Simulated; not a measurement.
# Ba2WNiO6: unfolded bands, part 3 of 3

Wanted: the spectral function A(k,E) of Ba2WNiO6 along the parent's path. Spin–orbit coupling is left out of the bands unless a step names it.

DFT, LDA+U, plane-wave PAW, default files, scalar-relativistic (the session's first sound run).

So far, gap on the k-mesh (eV): step 2 (effective bands) 2.33.

### Step 3. With r²SCAN

This step: DFT, r2SCAN+U, plane-wave PAW, default files, scalar-relativistic.

The run is repeated with r²SCAN on the same cell, to see how much the levels hang on the functional.

File input.yaml:

```yaml
crystal:
  lattice:
    - [0.0, 4.032, 4.032]
    - [4.032, 0.0, 4.032]
    - [4.032, 4.032, 0.0]
  atoms:
    - { symbol: W, position: [0.0, 0.0, 0.0] }
    - { symbol: Ba, position: [0.75, 0.75, 0.75] }
    - { symbol: Ba, position: [0.25, 0.25, 0.25] }
    - { symbol: Ni, position: [0.5, 0.5, 0.5], spin: 1.0 }
    - { symbol: O, position: [0.753, 0.753, 0.247] }
    - { symbol: O, position: [0.247, 0.247, 0.753] }
    - { symbol: O, position: [0.753, 0.247, 0.753] }
    - { symbol: O, position: [0.247, 0.753, 0.753] }
    - { symbol: O, position: [0.247, 0.753, 0.247] }
    - { symbol: O, position: [0.753, 0.247, 0.247] }
magnetization:
  spin_polarized: true
kpoints:
  mp_grid: { grid: [6, 6, 6] }
scf:
  occupations: { method: fermi_dirac, width: 0.02 }
  n_extra_bands: 10
hamiltonian:
  xc: r2scan
  pseudopotentials: { kind: paw }
  hubbard: [{ species: Ni, l: d, u_eff: 6.2 }]
output:
  forces: true
  stress: true
  eigenstates:
    kpoints:
      - [0.0, 0.0, 0.0]
      - [0.0625, 0.0, 0.0625]
      - [0.125, 0.0, 0.125]
      - [0.1875, 0.0, 0.1875]
      - [0.25, 0.0, 0.25]
      - [0.3125, 0.0, 0.3125]
      # [... 45 more points ...]
      - [-0.375, -0.375, 0.0]
      - [-0.4375, -0.4375, 0.0]
    e_range: [-9.0, 7.0]
    unfold: { supercell_matrix: [[0, 1, 1], [1, 0, 1], [1, 1, 0]] }
```

Started as:

```console
$ dft run input.yaml --threads 4 --pin off --max-ram 10240MiB --backend cpu --events-out ev --progress --plain --runs-dir out
```

Numbers of over 12 decimals in the logs are rounded to 6 here.

Log:

```text
[...]
Crystal: 10 atoms, lattice volume = 131.097 Å³
Basis set: ecut = 500 eV, 3383 PW (Γ), exchange–correlation on 180×180×180 points (64 copies of the dense FFT grid, shifted against one another)
Bands: 54, of which v1, the nominal top of the filled ones, is band 44 counted from 1 (43 counted from 0)
Symmetry: 48 space group operations
[...]
k-points: 16 of 216
[...]
Starting moments: Σ|m| = 1 μB on 1 of 10 sites
[...]
SCF iter   1: F=—  HF=-31602.901803 eV  |F-HF|=—  |Δ(HF+E_count)|=         —  Δρ=1.49e-1 (↑8.49e-2 ↓1.49e-1)  dr2=8.47e1  dr2_τ=2.39e-1  dr2_m=1.48e0  M=0.243 μB ∫|m|=0.265 μB  β_m=0.30  ethr=3.10e-3  ⟨swp⟩=9.9  Hψ=7958  notcnv=0
[...]
SCF iter  17: F=-31592.302687 eV  HF=-31592.302687 eV  |F-HF|=6.26e-10  |Δ(HF+E_count)|=   2.02e-8  Δρ=1.85e-6 (↑1.78e-6 ↓1.85e-6)  dr2=9.88e-9  dr2_τ=1.83e-10  dr2_m=1.22e-10  M=2.000 μB ∫|m|=2.056 μB  ethr=1.03e-10  ⟨swp⟩=4.5  Hψ=5316  notcnv=0
SCF 1 converged in 17 iterations: F = -31592.302687 eV  dr2 = 9.88e-9
[...]
Symmetry: 8 space group operations
k-points: 36 of 216
[...]
SCF iter   4: F=-31592.302687 eV  HF=-31592.302687 eV  |F-HF|=8.59e-10  |Δ(HF+E_count)|=   1.17e-6  Δρ=2.68e-7 (↑2.39e-7 ↓2.68e-7)  dr2=3.55e-10  dr2_τ=1.92e-11  dr2_m=1.56e-11  M=2.000 μB ∫|m|=2.056 μB  ethr=1.14e-10  ⟨swp⟩=2.0  Hψ=9587  notcnv=0
SCF 2 converged in 4 iterations: F = -31592.302687 eV  dr2 = 3.55e-10
[...]
this state was not tested for a lower state beside it, because the mixer in use, unlike msr1, does not test its closes by its own steps (another_mixer; see scf.mixing.algorithm and scf.lower_state_search)
NSCF: frozen V_eff on 53 k-points
SCF converged after 17 iterations
Magnetization: 2.0000 μB (45.0000 up, 43.0000 down)
Absolute magnetization: 2.0544 μB (∫|ρ↑−ρ↓|, with the PAW one-centre terms)
[...]
Per-site moments (μB) at R_I (Å): [(0.022679, 0.821621), (-0.00104857, 1.176102), (-0.00104857, 1.176102), (1.771207, 0.841579), (0.023139, 0.821621), (0.023139, 0.8216208), (0.023139, 0.821621), (0.023139, 0.821621), (0.023139, 0.8216208), (0.023139, 0.8216208)]
Free energy (F): -31592.302687 eV
[...]
Internal energy: -31592.302687 eV  (E = F + TS)
E sigma→0 (E₀):  -31592.302687 eV
Fermi energy:    11.903858 eV
[...]
--- Forces (eV/Å), atoms counted from 1 ---
  atom   1  W     -0.00000000     0.00000000     0.00000000
  atom   2  Ba    -0.00000000     0.00000000    -0.00000000
  atom   3  Ba    -0.00000000    -0.00000000     0.00000000
  atom   4  Ni     0.00000000    -0.00000000     0.00000000
  atom   5  O     -0.00000000    -0.00000000     2.50285578
  atom   6  O     -0.00000000    -0.00000000    -2.50285578
  atom   7  O     -0.00000000     2.50285578     0.00000000
  atom   8  O      2.50285578     0.00000000    -0.00000000
  atom   9  O      0.00000000    -2.50285578    -0.00000000
  atom  10  O     -2.50285578    -0.00000000     0.00000000
  max |Σ_I F_I| component: 8.88e-16 eV/Å
--- Stress (GPa, compression-positive) ---
       -3.207125      -0.000000       0.000000
       -0.000000      -3.207125       0.000000
       -0.000000       0.000000      -3.207125
  P = ⅓ Tr σ = -3.2071 GPa (-32.071 kbar)
--- Band table (eV; the first three rows and the last of 32) ---
  k-point 0 ↑: bands = [... 40 lower, 10.0014, 10.0014, 10.2474, 10.2474, 10.2474, 13.5275, 13.5275, 13.5275, ... 6 higher]
  k-point 1 ↑: bands = [... 40 lower, 10.0371, 10.0371, 10.1407, 10.1407, 10.1667, 13.5454, 13.5794, 13.5794, ... 6 higher]
  k-point 2 ↑: bands = [... 40 lower, 9.7545, 9.7545, 9.9563, 10.3380, 10.3380, 13.5734, 13.6404, 13.6404, ... 6 higher]
  k-point 15 ↓: bands = [... 40 lower, 9.7252, 9.8299, 10.0819, 13.4989, 13.9112, 14.1602, 15.8927, 16.0334, ... 6 higher]
Occupation matrices written to <dir>
```

It took 95 s on 4 threads of Intel Xeon Platinum 8488C (Sapphire Rapids), shared host; peak memory 2.3 GiB.

Numbers from this step:

- free energy: -31592.3027 eV
- Fermi energy: 11.90 eV
- absolute magnetization: 2.054 μB
- pressure: -3.207 GPa
- gap on the k-mesh: 2.821 eV

A(k,E), total, spin up over k along the path and E. Zero: valence-band maximum.

Ten even steps from '0' (0.0 eV⁻¹) to '9' (5.3 eV⁻¹), each cell a mean:
```
110222100032112153534421224200
103100000013010200043001033100
032111000000302200000000100000
410000000000143000000000000000
000000000000000000000000000000
000000000000000000000000000000
112222221222111223222332222222
111000011100111101122100022111
000000000000000000000000000000
000000000000000000000000000000
000000000000000000000000000000
110000012111222322365211045222
666555444444465246411554522664
776433643467777963100255310123
223565333322223110011113631002
976432211112495200355310155312
112564234333314332100134620144
010002210112100422100113100010
223212322244222356444563234532
001111232320000001222211112222
000000001010000012010010010001
111112222210111001333212233333
```
Columns: k along the path (Å⁻¹) from 0 to 5.89 (not evenly spaced); rows upwards: E (eV) from -7.27 to 7.84.

Peaks of A(k,E) at the labelled points: for each region the eleven nearest the zero at most, each over 6 % of that point's highest, and the highest may be left out; weight and spread sum the levels within three half widths or 0.3 eV, so near peaks share levels. Peaks of the spectral function, the first 40 of 44 rows:

```csv
point,weight on,E (eV),A (1/eV),weight near the peak,rms spread of levels (eV)
Γ,total,-6.99,1.916,0.474,0
Γ,total,-4.95,4.775,1.17,0
Γ,total,-4.17,3.681,1.009,0.055
Γ,total,-2.85,21.49,6.76,0.05
Γ,total,-2.53,10.63,6.02,0.133
Γ,total,-1.33,23.18,5.974,0.016
Γ,total,-0.45,21.44,5.948,0.03
Γ,total,3.09,7.906,2.23,0.028
Γ,total,5.19,6.886,1.512,0
Γ,total,5.53,16.07,3.992,0.005
Γ,total,7.19,5.316,2.015,0.064
X,total,-5.07,3.969,0.953,0.005
X,total,-4.27,3.568,1.372,0.089
X,total,-4.11,3.423,1.372,0.089
X,total,-3.39,9.814,6.527,0.143
X,total,-3.19,15.65,6.65,0.121
X,total,-2.51,3.398,0.912,0.067
X,total,-2.03,14.3,4.086,0.042
X,total,-0.99,13.67,6.27,0.14
X,total,-0.73,6.193,3.771,0.113
X,total,2.85,2.969,0.779,0.023
X,total,3.67,7.97,2.036,0.011
M,total,-4.29,8.859,2.628,0.068
M,total,-3.63,3.505,2.387,0.096
M,total,-3.43,6.779,2.473,0.108
M,total,-3.07,2.499,0.516,0.046
M,total,-2.43,6.225,2.583,0.128
M,total,-2.13,3.521,1.66,0.139
M,total,-1.13,12.51,4.861,0.093
M,total,-0.73,4.892,2.229,0.114
M,total,-0.25,7.846,1.994,0.018
M,total,2.85,4.593,1.221,0.023
M,total,3.67,7.701,1.964,0.011
R,total,-6.99,6.128,1.526,0
R,total,-5.91,5.529,1.947,0.054
R,total,-5.85,5.549,1.947,0.054
R,total,-4.95,7.58,1.83,0
R,total,-4.29,9.451,3.991,0.074
R,total,-4.17,10.47,3.991,0.074
R,total,-2.73,10.02,5.054,0.111
```

Edge weights, by row:

```csv
state (among the solved points),E (eV),k1,k2,k3,weight
valence top,0,0.75,0.75,0.75,0.5
valence top,0,0.25,0.25,0.25,0.5
conduction bottom,2.821,0.5,0.5,0,0.602
conduction bottom,2.821,0,0,0.5,0.398
```

Levels are drawn here with a half width of 0.08 eV, so heights of A(k,E) don't compare between steps with other widths.

Side by side:

```csv
quantity,this run,base run,difference
gap on the k-mesh (eV),2.8212,2.3323,0.489
```

One result that differs is the gap on the k-mesh, 2.82 eV against 2.33 eV.

At this level the gap is 2.82 eV on the k-mesh of the self-consistent run, which can miss the band edges. The cell carries a net spin moment of 2.00 μB and an absolute one of 2.05 μB. The largest force, 2.50 eV/Å, shows that the atoms would still move at this level, mesh and basis. At -3.2 GPa the cell is away from the equilibrium volume of this level: left free, it would shrink.

### Step 4. Other settings

This step: DFT, LDA+U, plane-wave PAW, default files, scalar-relativistic; changed: kpoints.mp_grid.grid = [4, 4, 4].

Other settings are tried.

input.yaml, the sections that differ from step 3:

```yaml
kpoints:
  mp_grid: { grid: [4, 4, 4] }
hamiltonian:
  xc: lda
  pseudopotentials: { kind: paw }
  hubbard: [{ species: Ni, l: d, u_eff: 6.2 }]
output:
  forces: true
  stress: true
  eigenstates:
    kpoints:
      - [0.0, 0.0, 0.0]
      - [0.25, 0.0, 0.25]
      - [0.5, 0.0, 0.5]
      - [0.5, 0.25, -0.25]
      - [0.5, 0.5, 0.0]
      - [0.375, 0.375, -0.25]
      # [... 7 more points ...]
      - [-0.375, 0.25, -0.375]
      - [-0.25, -0.25, 0.0]
    e_range: [-9.0, 7.0]
    unfold: { supercell_matrix: [[0, 1, 1], [1, 0, 1], [1, 1, 0]] }
# crystal, magnetization, scf: as in step 3
```

Log:

```text
[...]
Crystal: 10 atoms, lattice volume = 131.097 Å³
Basis set: ecut = 420 eV, 2637 PW (Γ)
Bands: 54, of which v1, the nominal top of the filled ones, is band 44 counted from 1 (43 counted from 0)
Symmetry: 48 space group operations
[...]
k-points: 8 of 64
[...]
Starting moments: Σ|m| = 1 μB on 1 of 10 sites
[...]
SCF iter   1: F=—  HF=-30814.827368 eV  |F-HF|=—  |Δ(HF+E_count)|=         —  Δρ=1.49e-1 (↑8.33e-2 ↓1.49e-1)  dr2=8.63e1  dr2_m=1.56e0  M=0.415 μB ∫|m|=0.427 μB  β_m=0.30  ethr=3.10e-3  ⟨swp⟩=10.8  Hψ=4105  notcnv=0
[...]
SCF iter  14: F=-30801.021432 eV  HF=-30801.021432 eV  |F-HF|=8.02e-9  |Δ(HF+E_count)|=   7.39e-8  Δρ=2.09e-6 (↑9.80e-7 ↓2.09e-6)  dr2=1.02e-8  dr2_m=4.43e-10  M=2.000 μB ∫|m|=2.054 μB  ethr=1.14e-10  ⟨swp⟩=18.4  Hψ=5542  notcnv=0
SCF 1 converged in 14 iterations: F = -30801.021432 eV  dr2 = 1.02e-8
[...]
Symmetry: 8 space group operations
k-points: 14 of 64
[...]
SCF iter   1: F=—  HF=-30801.021432 eV  |F-HF|=—  |Δ(HF+E_count)|=         —  Δρ=2.09e-6 (↑9.79e-7 ↓2.09e-6)  dr2=1.02e-8  dr2_m=4.43e-10  M=2.000 μB ∫|m|=2.054 μB  ethr=1.46e-11  ⟨swp⟩=2.2  Hψ=18024  notcnv=0
[...]
SCF converged after 14 iterations
Magnetization: 2.0000 μB (45.0000 up, 43.0000 down)
Absolute magnetization: 2.0529 μB (∫|ρ↑−ρ↓|, with the PAW one-centre terms)
[...]
Per-site moments (μB) at R_I (Å): [(0.025641, 0.821621), (-0.00139535, 1.176102), (-0.00139535, 1.176102), (1.685242, 0.841579), (0.036671, 0.821621), (0.036671, 0.8216208), (0.036671, 0.821621), (0.036671, 0.821621), (0.036671, 0.8216208), (0.036671, 0.8216208)]
Free energy (F): -30801.021432 eV
[...]
Internal energy: -30801.021432 eV  (E = F + TS)
E sigma→0 (E₀):  -30801.021432 eV
Fermi energy:    11.712184 eV
[...]
--- Forces (eV/Å), atoms counted from 1 ---
  atom   1  W     -0.00000000    -0.00000000    -0.00000000
  atom   2  Ba    -0.00000000     0.00000000    -0.00000000
  atom   3  Ba    -0.00000000     0.00000000     0.00000000
  atom   4  Ni     0.00000000    -0.00000000     0.00000000
  atom   5  O      0.00000000    -0.00000000     2.22249640
  atom   6  O     -0.00000000    -0.00000000    -2.22249640
  atom   7  O     -0.00000000     2.22249640     0.00000000
  atom   8  O      2.22249640    -0.00000000     0.00000000
  atom   9  O      0.00000000    -2.22249640    -0.00000000
  atom  10  O     -2.22249640    -0.00000000    -0.00000000
  max |Σ_I F_I| component: 2.24e-15 eV/Å
--- Stress (GPa, compression-positive) ---
      -11.169142      -0.000000       0.000000
        0.000000     -11.169142       0.000000
        0.000000       0.000000     -11.169142
  P = ⅓ Tr σ = -11.1691 GPa (-111.691 kbar)
--- Band table (eV; the first three rows and the last of 16) ---
  k-point 0 ↑: bands = [... 40 lower, 9.9320, 9.9320, 10.1793, 10.1793, 10.1793, 13.1196, 13.1196, 13.1196, ... 6 higher]
  k-point 1 ↑: bands = [... 40 lower, 9.8373, 9.8373, 10.0070, 10.2135, 10.2135, 13.1410, 13.1988, 13.1988, ... 6 higher]
  k-point 2 ↑: bands = [... 40 lower, 9.5201, 9.5201, 9.6911, 10.5309, 10.5309, 13.1527, 13.2258, 13.2258, ... 6 higher]
  k-point 7 ↓: bands = [... 40 lower, 9.7940, 9.9070, 9.9070, 13.2805, 13.2805, 13.7739, 13.8907, 14.0762, ... 6 higher]
Occupation matrices written to <dir>
```

Wall time 12 s (4 threads); peak memory 0.92 GiB; 42 s of CPU time.

The setting was moved on purpose (kpoints.mp_grid.grid = [4, 4, 4]), yet the run converged, and its energy lies within 1 meV an atom of the base run's, at the same geometry.

Side by side:

```csv
quantity,this run,sound run,difference
free energy (eV),-30801.02,-30801.02,0.00114
energy at zero smearing (eV),-30801.02,-30801.02,0.00114
Fermi energy (eV),11.712,11.715,-0.00247
magnetization (μB),2,2.0000,1.4e-14
absolute magnetization (μB),2.0529,2.0527,1.7e-4
pressure (GPa),-11.169,-11.167,-0.00184
gap on the k-mesh (eV),2.3320,2.3323,-2.8e-4
```

### Step 5. Outcome

- least gap of the main run, on its meshes and path: 2.33 eV
- valence top among the solved points: 0.00 eV, weight 0.50 at (0.25, 0.25, 0.25) of the small cell's zone
- conduction bottom among the solved points: 2.33 eV, weight 0.61 at (0.50, 0.00, 0.50) of the small cell's zone
- weight of the stored levels near the edges (6 eV each way at most) held by levels of under half a state: 11 %, in 8.6 levels a point
- strongest listed peak within 13 eV of the zero, at 1486.7 eV: 10.0 eV binding, mostly Ba 5p
- strongest listed peak within 13 eV of the zero, at 21.2 eV: 1.3 eV binding, mostly O 2p
- W 5d centre of the filled part: -6.02 eV (3.9 states an atom)

What this shows: In Ba2WNiO6, 61 % of the unfolded weight of the stored levels near the edges (6 eV each way at most) lies in levels of weight 0.8 or more, which follow one band of the small cell, and 11 % in levels under 0.5 (counting the strongest levels, 40 or so a point); close or degenerate levels can share a band's weight without a visible splitting, and the cell has a gap of 2.33 eV. At 1486.7 eV the valence spectrum has its highest listed peaks within 13 eV at 3.6 eV (W 5d) and 10.0 eV (Ba 5p). The shell named is the one with most of the intensity, cross sections included, not always the one with most states there. With r²SCAN, the gap moves from 2.33 to 2.82 eV. The state is magnetic, reached from one typed start; no other magnetic start was tried. The metal moments are parallel here, while many such compounds order antiferromagnetically, which changes gaps and band edges. Spin–orbit coupling is left out, which matters for the heavy atoms here. Semilocal Kohn–Sham gaps are too small. The cell isn't relaxed at this level (forces up to 2.22 eV/Å). The small cell is a construct: the lattice that results if the sites told apart by the superstructure are taken as alike. No such crystal need exist. Point labels of the unfolded spectra are those of the small cell's ideal zone; band tables of other cells use their own zones, and a strained cell shifts the points a little. In an ordered cell, fractional weights come from the new period, which folds the small cell's bands onto each other and mixes them.

[Logs are printed without paths, hosts, clocks, repeated set-up lines and the standing remarks that a program may print on its own settings, such as how far it seeks lower states.]

[Hosts, paths, dates, database ids (printed as entryN), source tags and the programs' standing remarks are cut or masked in the printed files.]

[Maps of the electrostatic potential energy from the program leave out the sawtooth potential of an applied field or a dipole correction, so their vacuum need not be flat; work functions include it.]
